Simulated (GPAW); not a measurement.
# AlHO2 (Pmn2_1): G0W0 with GPAW, start to end

Wanted: ground state, empty states, screening and self-energy for AlHO2 (Pmn2_1).

Calculated with GPAW 26.7.0; LDA and many-body steps on it, plane waves.

### Step 1. Set-up

It takes space group Pmn2_1 (No. 31, orthorhombic). The conventional cell has a = 2.832 Å, b = 4.224 Å, c = 4.712 Å, α = 90.00°, β = 90.00°, γ = 90.00°. Nearest to Al lie 6 O at 1.86 to 2.03 Å. H has 1 O at 1.05 Å nearest. Nearest to O lie 1 H at 1.50 Å and 3 Al at 1.86 to 1.88 Å. O has 1 H at 1.05 Å and 3 Al at 1.96 to 2.03 Å nearest. Farther neighbours and most contacts between anions are not listed.

The cell and positions come from the Crystallography Open Database and are kept as given unless a step says otherwise.

### Step 2. Ground state

This step: GPAW 26.7.0; DFT, LDA, plane waves, PAW.

The ground-state density comes first.

Contents of run.py:

```python
import json
import numpy as np
from gpaw.mpi import world
from ase import Atoms
from gpaw import GPAW, PW, FermiDirac

atoms = Atoms(['Al', 'Al', 'H', 'H', 'O', 'O', 'O', 'O'],
    cell=[[2.8320300000, 0.0000000000, 0.0000000000],
      [0.0000000000, 4.2241700000, 0.0000000000],
      [0.0000000000, 0.0000000000, 4.7124700000]],
    scaled_positions=[[0.0000000000, 0.7251000000, 0.0000000000],
      [0.5000000000, 0.2749000000, 0.5000000000],
      [0.0000000000, 0.8002000000, 0.4834000000],
      [0.5000000000, 0.1998000000, 0.9834000000],
      [0.0000000000, 0.5013000000, 0.6560000000],
      [0.5000000000, 0.4987000000, 0.1560000000],
      [0.0000000000, 0.0008000000, 0.3530000000],
      [0.5000000000, 0.9992000000, 0.8530000000]],
    pbc=(True, True, True))
calc = GPAW(mode=PW(600),
    xc='LDA',
    kpts={'size': (8, 6, 6), 'gamma': True},
    occupations=FermiDirac(0.001),
    nbands=-10,
    convergence={'density': 1e-6, 'bands': -3},
    maxiter=100,
    txt='gs.txt')
atoms.calc = calc
res = {'energy': atoms.get_potential_energy()}
kpts = calc.get_ibz_k_points()
res['kpts'] = kpts
res['eigenvalues'] = [calc.get_eigenvalues(kpt=k) for k in range(len(kpts))]
res['n_electrons'] = calc.get_number_of_electrons()
calc.write('gs.gpw')

if world.rank == 0:
    with open('result.json', 'w') as f:
        json.dump(res, f, default=lambda x: x.tolist())
```

Command:

```console
$ mpirun -n 4 gpaw python run.py
```

Numbers of over 12 decimals in the logs are rounded to 6 here.

Log:

```text
__  _  _
 | _ |_)|_||  |
 |__||  | ||/\| - 26.7.0

Input parameters:
  mode=PW(ecut=600.0),
  convergence={'density': 1e-06, 'bands': -3},
  kpts=MonkhorstPack(size=(8, 6, 6), gamma=True),
  maxiter=100,
  nbands=-10,
  occupations=Occupations(name='fermi-dirac', width=0.001, fixmagmom=False),
  xc=XC(name='LDA')
  [... matrices ...]
Diagonalizing LCAO Hamiltonian
Converting LCAO to pw mode
    .------.
   /|  O   |
  / |      |
 *  |H     |
 | O|      |
 |  |Al    |
 |  .------.
 O /l O   /
 |/      /
 *------*

Atoms  # Å, Bohr magnetons
|   | symbol |        x |        y |        z |    initial magnetic moments |
| 0 |     Al | 0.000000 | 3.062946 | 0.000000 | ( 0.0000,  0.0000,  0.0000) |
| 1 |     Al | 1.416015 | 1.161224 | 2.356235 | ( 0.0000,  0.0000,  0.0000) |
| 2 |      H | 0.000000 | 3.380181 | 2.278008 | ( 0.0000,  0.0000,  0.0000) |
| 3 |      H | 1.416015 | 0.843989 | 4.634243 | ( 0.0000,  0.0000,  0.0000) |
| 4 |      O | 0.000000 | 2.117576 | 3.091380 | ( 0.0000,  0.0000,  0.0000) |
| 5 |      O | 1.416015 | 2.106594 | 0.735145 | ( 0.0000,  0.0000,  0.0000) |
| 6 |      O | 0.000000 | 0.003379 | 1.663502 | ( 0.0000,  0.0000,  0.0000) |
| 7 |      O | 1.416015 | 4.220791 | 4.019737 | ( 0.0000,  0.0000,  0.0000) |

Unit cell  # Å
| periodic |        x |        y |        z |  lengths |    angles |
|      yes | 2.832030 | 0.000000 | 0.000000 | 2.832030 | 90.000000 |
|      yes | 0.000000 | 4.224170 | 0.000000 | 4.224170 | 90.000000 |
|      yes | 0.000000 | 0.000000 | 4.712470 | 4.712470 | 90.000000 |

Number of symmetries: 2
Symmetry operations  # r_c * U_cc + t_c -> r_c
|   | kind |            matrix            |
| 0 |  E   |  1, 0, 0,  0, 1, 0,  0, 0, 1 |
| 1 |  σ   | -1, 0, 0,  0, 1, 0,  0, 0, 1 |

BZ-sampling:
  Number of BZ points: 288
  Number of IBZ points: 100

  Monkhorst-Pack size: [8, 6, 6]
  Monkhorst-Pack shift: [0.0625, 0.083333, 0.083333]

K-points  # in reciprocal-cell coordinates
|     |                                coordinates |     weight |
|   0 | (  0.00000000,   0.00000000,   0.00000000) | 0.00347222 |
|   1 | (  0.00000000,   0.00000000,   0.16666667) | 0.00694444 |
|   2 | (  0.00000000,   0.00000000,   0.33333333) | 0.00694444 |
|   3 | (  0.00000000,   0.00000000,   0.50000000) | 0.00347222 |
|   4 | (  0.00000000,   0.16666667,  -0.33333333) | 0.00694444 |
|   5 | (  0.00000000,   0.16666667,  -0.16666667) | 0.00694444 |
|   6 | (  0.00000000,   0.16666667,   0.00000000) | 0.00694444 |
|   7 | (  0.00000000,   0.16666667,   0.16666667) | 0.00694444 |
|   8 | (  0.00000000,   0.16666667,   0.33333333) | 0.00694444 |
|   9 | (  0.00000000,   0.16666667,   0.50000000) | 0.00694444 |
| ... |                                            |            |
|  99 | (  0.50000000,   0.50000000,   0.50000000) | 0.00347222 |

Plane wave coefficients: 1904
Cutoff: 600.0 eV

Spin-components: 1 (collinear spins)
Bands:           26
Projectors:      36
Spin-degeneracy: 2
Datatype:        complex128

  Storage: CPU
  Wave functions: 77_417_600 bytes (19_354_400 per core)
  Projectors: 89_328_000 bytes (22_332_000 per core)
  [... matrices ...]
Parallelization:
  kpt:    4
  domain: 1
  band:   1

Density:
  Valence electrons: 32.0
  Components: 1
  Grid points: [16 24 27]
  Charge: 0.0  # |e|

Potential:
  Grid points: [16 24 27]

species:
  Al:
    name:    Aluminium
    Z:       13.0
    valence: 3
    core:    10
    charge:  0.0  # [|e|]
    compensation charges:
      type: gauss
      rc: 0.34  # [Å]
      lmax: 2
    cutoffs:
      filter: 1.91  # [Å]
      core: 2.36  # [Å]
    projectors
    | kind |    occ | energy [eV] | rcut [Å] |
    |   3s |  2.000 |      -7.830 |    1.085 |
    |   3p |  1.000 |      -2.783 |    1.085 |
    |    s |        |      19.382 |    1.085 |
    |    p |        |      24.428 |    1.085 |
    |    d |        |       0.000 |    1.085 |

    Using partial waves for Al as LCAO basis

  H:
    name:    Hydrogen
    Z:       1.0
    valence: 1
    core:    0
    charge:  0.0  # [|e|]
    compensation charges:
      type: gauss
      rc: 0.15  # [Å]
      lmax: 2
    cutoffs:
      filter: 0.85  # [Å]
      core: 0.53  # [Å]
    projectors
    | kind |    occ | energy [eV] | rcut [Å] |
    |   1s |  1.000 |      -6.353 |    0.476 |
    |    s |        |      20.858 |    0.476 |
    |    p |        |       0.000 |    0.476 |

    Using partial waves for H as LCAO basis

  O:
    name:    Oxygen
    Z:       8.0
    valence: 6
    core:    2
    charge:  0.0  # [|e|]
    compensation charges:
      type: gauss
      rc: 0.21  # [Å]
      lmax: 2
    cutoffs:
      filter: 1.17  # [Å]
      core: 0.83  # [Å]
    projectors
    | kind |    occ | energy [eV] | rcut [Å] |
    |   2s |  2.000 |     -23.752 |    0.688 |
    |   2p |  4.000 |      -9.195 |    0.598 |
    |    s |        |       3.459 |    0.688 |
    |    p |        |      18.016 |    0.598 |
    |    d |        |       0.000 |    0.619 |

    Using partial waves for O as LCAO basis

Reference energy: -21292.732805  # eV

eigensolver:
  PPCG
  Converge bands: -3
  niter=2

density mixing:
  MSR1-Mixer
  Pratt-step length: 0.05
  Maximum mixing coefficient: 0.75
  Old densities: 10
  SVD Regularization: 0.005
  Good broyden scale: 1.0
  Trust region scale: 1.0
  Backstep threshold: 4.0
  History deletion threshold: 6.0
  Fourier metric: weight=20.0, sigma=0.015

occupation numbers:
  Fermi-Dirac:
    width: 0.0010  # eV

poisson solver:
  ecut: 4800.0  # eV

xc functional:
  name: None

Initialization done in: 2.152 s

convergence criteria:
- Maximum integral of absolute [dens]ity change: 1e-06 electrons / valence electron
- Maximum [total energy] change in last 3 cyles: 0.0005 eV / valence electron
- Maximum integral of absolute [eigenst]ate change: 4e-08 eV^2 / valence electron
maximum number of iterations: 100

SCF iterations
|iter     |     time |      energy | eigst |  dens |
|iter:   1|  |  -62.622745 | +0.69 |       |
|iter:   2|  |  -61.537840 | -0.12 | -0.74 |
|iter:   3|  |  -58.193727 | -0.36 | -0.79 |
|iter:   4|  |  -58.175756 | -1.40 | -1.38 |
|iter:   5|  |  -58.174263 | -2.04 | -1.70 |
|iter:   6|  |  -58.174236c| -2.47 | -2.85 |
|iter:   7|  |  -58.174204c| -3.56 | -3.17 |
|iter:   8|  |  -58.174205c| -4.52 | -3.54 |
|iter:   9|  |  -58.174205c| -5.23 | -4.46 |
|iter:  10|  |  -58.174205c| -5.89 | -5.34 |
|iter:  11|  |  -58.174205c| -6.55 | -5.97 |
|iter:  12|  |  -58.174205c| -6.73 | -6.69c|
|iter:  13|  |  -58.174205c| -7.63c| -7.00c|

Converged in 13 steps
SCF loop duration: 22.644 s (1.742 s/step)
Energy contributions relative to reference atoms: (reference = -21292.732805)
  [... matrices ...]
Energy contributions:
  Kinetic:          55.637387
  Coulomb:         -52.122549
  Zero:              0.565149
  External:          0.000000
  Xc:              -62.254192
  Entropy:          -0.000000
  Spinorbit:         0.000000
  ----------------------------
  Free energy:     -58.174205
  Extrapolated:    -58.174205

dipole moment: (-22.039682, -0.000008, -5.812092)  # |e|*Ang

Fermi level: 6.398
Eigenvalues  # (at kpt = [0.000, 0.000, 0.000])
| band index |      eig [eV] | occ [0-2] |
|          0 |       -14.611 |     2.000 |
|        ... |               |           |
|          8 |         2.127 |     2.000 |
|          9 |         2.429 |     2.000 |
|         10 |         3.244 |     2.000 |
|         11 |         3.917 |     2.000 |
|         12 |         4.034 |     2.000 |
|         13 |         4.500 |     2.000 |
|         14 |         4.872 |     2.000 |
|         15 |         5.078 |     2.000 |
|         16 |        11.051 |     0.000 |
[...]
|         20 |        16.395 |     0.000 |
|         21 |        18.221 |     0.000 |
|         22 |        19.286 |     0.000 |
|         23 |        19.717 |     0.000 |
|        ... |               |           |
|         25 |        20.902 |     0.000 |

Gap: 5.972 eV
Transition (v -> c):
  (s=0, k=0, n=15, [0.00, 0.00, 0.00]) -> (s=0, k=0, n=16, [0.00, 0.00, 0.00])
No difference between direct/indirect transitions
# Writing to gs.gpw (mode='')
  [... matrices ...]

timing:  # [seconds]
  Total: 24.836  # ━━━━━━━━━━━━━━━━━━━━━━━━━━━━━━━━━━━━━━━━━━━━━━━━━━━━━━━━━━
  Init:   1.702  # ━━━━
  SCF:   22.644  # ━━━━━━━━━━━━━━━━━━━━━━━━━━━━━━━━━━━━━━━━━━━━━━━━━━━━━
```

It took 27 s on 4 MPI ranks of Arm Neoverse V1, shared host; peak memory 0.77 GiB.

This step gave:

```
total energy               : -58.1742 eV
gap                        : 5.972 eV
k of the valence top       : 0, 0, 0
k of the conduction bottom : 0, 0, 0
least direct gap           : 5.972 eV
```

The gap is direct, at Γ.

### Step 3. Bands along the symmetry lines

Levels along a band path, at the cheap level, show where the edges lie and whether the meshes to come will hold them.

Contents of run.py:

```python
import json
import numpy as np
from gpaw.mpi import world
from gpaw import GPAW

path = [[0.000000, 0.000000, 0.000000],
    [0.062500, 0.000000, 0.000000],
    [0.125000, 0.000000, 0.000000],
    [0.187500, 0.000000, 0.000000],
    [0.250000, 0.000000, 0.000000],
    [0.312500, 0.000000, 0.000000],
    [0.375000, 0.000000, 0.000000],
    [0.437500, 0.000000, 0.000000],
    [0.500000, 0.000000, 0.000000],
    [0.500000, 0.062500, 0.000000],
    [0.500000, 0.125000, 0.000000],
    [0.500000, 0.187500, 0.000000],
    [0.500000, 0.250000, 0.000000],
    [0.500000, 0.312500, 0.000000],
    [0.500000, 0.375000, 0.000000],
    [0.500000, 0.437500, 0.000000],
    [0.500000, 0.500000, 0.000000],
    [0.437500, 0.500000, 0.000000],
    [0.375000, 0.500000, 0.000000],
    [0.312500, 0.500000, 0.000000],
    [0.250000, 0.500000, 0.000000],
    [0.187500, 0.500000, 0.000000],
    [0.125000, 0.500000, 0.000000],
    [0.062500, 0.500000, 0.000000],
    [0.000000, 0.500000, 0.000000],
    [0.000000, 0.437500, 0.000000],
    [0.000000, 0.375000, 0.000000],
    [0.000000, 0.312500, 0.000000],
    [0.000000, 0.250000, 0.000000],
    [0.000000, 0.187500, 0.000000],
    [0.000000, 0.125000, 0.000000],
    [0.000000, 0.062500, 0.000000],
    [0.000000, 0.000000, 0.000000],
    [0.000000, 0.000000, 0.062500],
    [0.000000, 0.000000, 0.125000],
    [0.000000, 0.000000, 0.187500],
    [0.000000, 0.000000, 0.250000],
    [0.000000, 0.000000, 0.312500],
    [0.000000, 0.000000, 0.375000],
    [0.000000, 0.000000, 0.437500],
    [0.000000, 0.000000, 0.500000],
    [0.062500, 0.000000, 0.500000],
    [0.125000, 0.000000, 0.500000],
    [0.187500, 0.000000, 0.500000],
    [0.250000, 0.000000, 0.500000],
    [0.312500, 0.000000, 0.500000],
    [0.375000, 0.000000, 0.500000],
    [0.437500, 0.000000, 0.500000],
    [0.500000, 0.000000, 0.500000],
    [0.500000, 0.062500, 0.500000],
    [0.500000, 0.125000, 0.500000],
    [0.500000, 0.187500, 0.500000],
    [0.500000, 0.250000, 0.500000],
    [0.500000, 0.312500, 0.500000],
    [0.500000, 0.375000, 0.500000],
    [0.500000, 0.437500, 0.500000],
    [0.500000, 0.500000, 0.500000],
    [0.437500, 0.500000, 0.500000],
    [0.375000, 0.500000, 0.500000],
    [0.312500, 0.500000, 0.500000],
    [0.250000, 0.500000, 0.500000],
    [0.187500, 0.500000, 0.500000],
    [0.125000, 0.500000, 0.500000],
    [0.062500, 0.500000, 0.500000],
    [0.000000, 0.500000, 0.500000],
    [0.000000, 0.437500, 0.500000],
    [0.000000, 0.375000, 0.500000],
    [0.000000, 0.312500, 0.500000],
    [0.000000, 0.250000, 0.500000],
    [0.000000, 0.187500, 0.500000],
    [0.000000, 0.125000, 0.500000],
    [0.000000, 0.062500, 0.500000],
    [0.000000, 0.000000, 0.500000],
    [0.500000, 0.000000, 0.000000],
    [0.500000, 0.000000, 0.062500],
    [0.500000, 0.000000, 0.125000],
    [0.500000, 0.000000, 0.187500],
    [0.500000, 0.000000, 0.250000],
    [0.500000, 0.000000, 0.312500],
    [0.500000, 0.000000, 0.375000],
    [0.500000, 0.000000, 0.437500],
    [0.500000, 0.000000, 0.500000],
    [0.000000, 0.500000, 0.000000],
    [0.000000, 0.500000, 0.062500],
    [0.000000, 0.500000, 0.125000],
    [0.000000, 0.500000, 0.187500],
    [0.000000, 0.500000, 0.250000],
    [0.000000, 0.500000, 0.312500],
    [0.000000, 0.500000, 0.375000],
    [0.000000, 0.500000, 0.437500],
    [0.000000, 0.500000, 0.500000],
    [0.500000, 0.500000, 0.000000],
    [0.500000, 0.500000, 0.062500],
    [0.500000, 0.500000, 0.125000],
    [0.500000, 0.500000, 0.187500],
    [0.500000, 0.500000, 0.250000],
    [0.500000, 0.500000, 0.312500],
    [0.500000, 0.500000, 0.375000],
    [0.500000, 0.500000, 0.437500],
    [0.500000, 0.500000, 0.500000]]
calc = GPAW('gs.gpw').fixed_density(kpts=path,
    symmetry='off',
    nbands=26,
    convergence={'bands': 22},
    txt='bands.txt')
res = {}
kpts = calc.get_ibz_k_points()
res['kpts'] = kpts
res['eigenvalues'] = [calc.get_eigenvalues(kpt=k) for k in range(len(kpts))]
res['n_electrons'] = calc.get_number_of_electrons()

if world.rank == 0:
    with open('result.json', 'w') as f:
        json.dump(res, f, default=lambda x: x.tolist())
```

Command:

```console
$ mpirun -n 4 gpaw python run.py
```

Log:

```text
Diagonalizing LCAO Hamiltonian
Converting LCAO to pw mode
convergence criteria:
- Maximum integral of absolute [eigenst]ate change: 4e-08 eV^2 / valence electron
maximum number of iterations: 100

SCF iterations
|iter     |     time |      energy | eigst |  dens |
|iter:   1|  |             | +0.70 |       |
|iter:   2|  |             | -0.14 |       |
|iter:   3|  |             | -0.77 |       |
[...]
|iter:  18|  |             | -6.94 |       |
|iter:  19|  |             | -7.22 |       |
|iter:  20|  |             | -7.49c|       |
SCF steps: 20
  __  _  _
 | _ |_)|_||  |
 |__||  | ||/\| - 26.7.0

Input parameters:
  mode=PW(ecut=600.0),
  convergence={'bands': 22},
  gpts=array([16, 24, 27]),
  kpts=KPoints(kpts=array([[0.    , 0.    , 0.    ],
         [0.0625, 0.    , 0.    ],
         [0.125 , 0.    , 0.    ],
         [0.1875, 0.    , 0.    ],
         [0.25  , 0.    , 0.    ],
         [0.3125, 0.    , 0.    ],
         [0.375 , 0.    , 0.    ],
[...]
[0.5   , 0.0625, 0.    ],
[...]
[0.5   , 0.1875, 0.    ],
[...]
[0.5   , 0.3125, 0.    ],
[...]
[0.    , 0.    , 0.0625],
[...]
[0.    , 0.    , 0.1875],
[...]
[0.    , 0.    , 0.3125],
[...]
[0.1875, 0.5   , 0.5   ],
[...]
[0.0625, 0.5   , 0.5   ],
[...]
[0.    , 0.1875, 0.5   ],
[...]
[0.    , 0.0625, 0.5   ],
[...]
[0.5   , 0.5   , 0.25  ],
         [0.5   , 0.5   , 0.3125],
         [0.5   , 0.5   , 0.375 ],
         [0.5   , 0.5   , 0.4375],
         [0.5   , 0.5   , 0.5   ]])),
  maxiter=100,
  nbands=26,
  occupations=Occupations(name='fermi-dirac', width=0.001, fixmagmom=False),
  parallel={},
  symmetry=Symmetry(point_group=False, time_reversal=False),
  xc=XC(name='LDA')
```

Elapsed: 33 s, on 4 MPI ranks; peak memory 0.82 GiB.

Numbers from this step:

- gap: 5.972 eV
- k of the valence top: 0, 0, 0
- k of the conduction bottom: 0, 0, 0
- least direct gap: 5.972 eV

The gap is 5.972 eV, as in the run before at this level.

The electronic bands at the labelled points (eV, zero at the top of the highest filled band):

| point | band 13 | band 14 | band 15 | band 16 | band 17 | band 18 | band 19 | band 20 |
| --- | --- | --- | --- | --- | --- | --- | --- | --- |
| Γ | -1.04 | -0.58 | -0.21 | 0.00 | 5.97 | 8.92 | 9.08 | 10.54 |
| halfway | -2.32 | -1.82 | -0.51 | -0.47 | 8.03 | 10.40 | 11.19 | 11.21 |
| X | -2.30 | -2.30 | -1.20 | -1.20 | 10.56 | 10.56 | 10.94 | 10.94 |
| halfway | -2.31 | -2.31 | -0.74 | -0.74 | 10.60 | 10.60 | 11.16 | 11.16 |
| S | -1.69 | -1.69 | -0.62 | -0.62 | 10.60 | 10.60 | 11.16 | 11.16 |
| halfway | -1.48 | -1.38 | -1.16 | -0.18 | 9.62 | 10.05 | 10.37 | 10.69 |
| Y | -1.44 | -0.99 | -0.75 | -0.08 | 8.21 | 8.63 | 8.92 | 9.02 |
| halfway | -1.31 | -1.09 | -0.65 | -0.07 | 6.99 | 8.85 | 9.28 | 9.34 |
| Γ | -1.04 | -0.58 | -0.21 | 0.00 | 5.97 | 8.92 | 9.08 | 10.54 |
| halfway | -0.95 | -0.79 | -0.59 | -0.40 | 6.89 | 9.25 | 9.92 | 10.32 |
| Z | -0.94 | -0.94 | -0.74 | -0.74 | 8.57 | 8.57 | 10.76 | 10.76 |
| halfway | -1.52 | -1.52 | -0.78 | -0.78 | 9.59 | 9.59 | 11.22 | 11.22 |
| U | -1.69 | -1.69 | -0.67 | -0.67 | 9.73 | 9.73 | 9.96 | 9.96 |
| halfway | -1.51 | -1.51 | -0.69 | -0.69 | 8.95 | 8.95 | 10.15 | 10.15 |
| R | -2.00 | -2.00 | -0.77 | -0.77 | 9.39 | 9.39 | 9.91 | 9.91 |
| halfway | -1.88 | -1.88 | -0.80 | -0.80 | 9.92 | 9.92 | 10.32 | 10.32 |
| T | -1.31 | -1.31 | -1.07 | -1.07 | 9.35 | 9.35 | 9.63 | 9.63 |
| halfway | -0.94 | -0.94 | -0.80 | -0.80 | 8.65 | 8.65 | 10.84 | 10.84 |
| Z | -0.94 | -0.94 | -0.74 | -0.74 | 8.57 | 8.57 | 10.76 | 10.76 |
| jump to X | -2.30 | -2.30 | -1.20 | -1.20 | 10.56 | 10.56 | 10.94 | 10.94 |
| halfway | -1.81 | -1.81 | -1.02 | -1.02 | 10.29 | 10.29 | 10.59 | 10.59 |
| U | -1.69 | -1.69 | -0.67 | -0.67 | 9.73 | 9.73 | 9.96 | 9.96 |
| jump to Y | -1.44 | -0.99 | -0.75 | -0.08 | 8.21 | 8.63 | 8.92 | 9.02 |
| halfway | -1.39 | -1.15 | -0.92 | -0.47 | 8.67 | 9.11 | 9.23 | 9.27 |
| T | -1.31 | -1.31 | -1.07 | -1.07 | 9.35 | 9.35 | 9.63 | 9.63 |
| jump to S | -1.69 | -1.69 | -0.62 | -0.62 | 10.60 | 10.60 | 11.16 | 11.16 |

### Step 4. Empty states on the mesh, 4×2×2 mesh, 199 bands

The sums over transitions need many empty states on a uniform mesh; this step solves for them.

Contents of run.py:

```python
import json
import numpy as np
from gpaw.mpi import world
from gpaw import GPAW

calc = GPAW('gs.gpw').fixed_density(kpts={'size': (4, 2, 2), 'gamma': True},
    parallel={'domain': 1, 'band': 1},
    txt='nscf.txt')
calc.diagonalize_full_hamiltonian(nbands=199)
calc.write('full.gpw', mode='all')
res = {}
kpts = calc.get_ibz_k_points()
res['kpts'] = kpts
res['eigenvalues'] = [calc.get_eigenvalues(kpt=k) for k in range(len(kpts))]
res['n_electrons'] = calc.get_number_of_electrons()

if world.rank == 0:
    with open('result.json', 'w') as f:
        json.dump(res, f, default=lambda x: x.tolist())
```

Command:

```console
$ mpirun -n 4 gpaw python run.py
```

Log:

```text
Diagonalizing LCAO Hamiltonian
Converting LCAO to pw mode
convergence criteria:
- Maximum integral of absolute [eigenst]ate change: 4e-08 eV^2 / valence electron
maximum number of iterations: 100

SCF iterations
|iter     |     time |      energy | eigst |  dens |
|iter:   1|  |             | +0.75 |       |
|iter:   2|  |             | -0.10 |       |
|iter:   3|  |             | -0.55 |       |
[...]
|iter:  36|  |             | -7.18 |       |
|iter:  37|  |             | -7.26 |       |
|iter:  38|  |             | -7.40c|       |
SCF steps: 38
  __  _  _
 | _ |_)|_||  |
 |__||  | ||/\| - 26.7.0

Input parameters:
  mode=PW(ecut=600.0),
  convergence={'density': 1e-06, 'bands': -3},
  gpts=array([16, 24, 27]),
  kpts=MonkhorstPack(size=(4, 2, 2), gamma=True),
  maxiter=100,
  nbands=26,
  occupations=Occupations(name='fermi-dirac', width=0.001, fixmagmom=False),
  parallel={'domain': 1, 'band': 1},
  xc=XC(name='LDA')
Matrix size: 1894x1894
# Writing to full.gpw (mode='all')
  [... matrices ...]

timing:  # [seconds]
  Total: 21.173  # ━━━━━━━━━━━━━━━━━━━━━━━━━━━━━━━━━━━━━━━━━━━━━━━━━━━━━━━━━━
```

Run time: 31 s. Hardware: 4 MPI ranks; peak memory 2 GiB; 2.1 min of CPU time.

This step gave:

| Item | Value |
| --- | --- |
| gap | 5.972 eV |
| k of the valence top | 0, 0, 0 |
| k of the conduction bottom | 0, 0, 0 |
| least direct gap | 5.972 eV |
| k points computed | 12 |
| lowest point of the top converged band, above the valence top | 116.4862 eV |

On this mesh the gap is 5.972 eV.

[end of part 1 of 2]

[Paths, hosts, dates, memory and timing lines, banners, echoed tables and standing remarks are left out of the program output.]

[Logs are printed without paths, hosts, clocks, repeated set-up lines and the standing remarks that a program may print on its own settings, such as how far it seeks lower states.]

[Runs of the session that timed out or met a known fault of the program may be left out.]

[Hosts, paths, dates, database ids (printed as entryN), source tags and the programs' standing remarks are cut or masked in the printed files.]
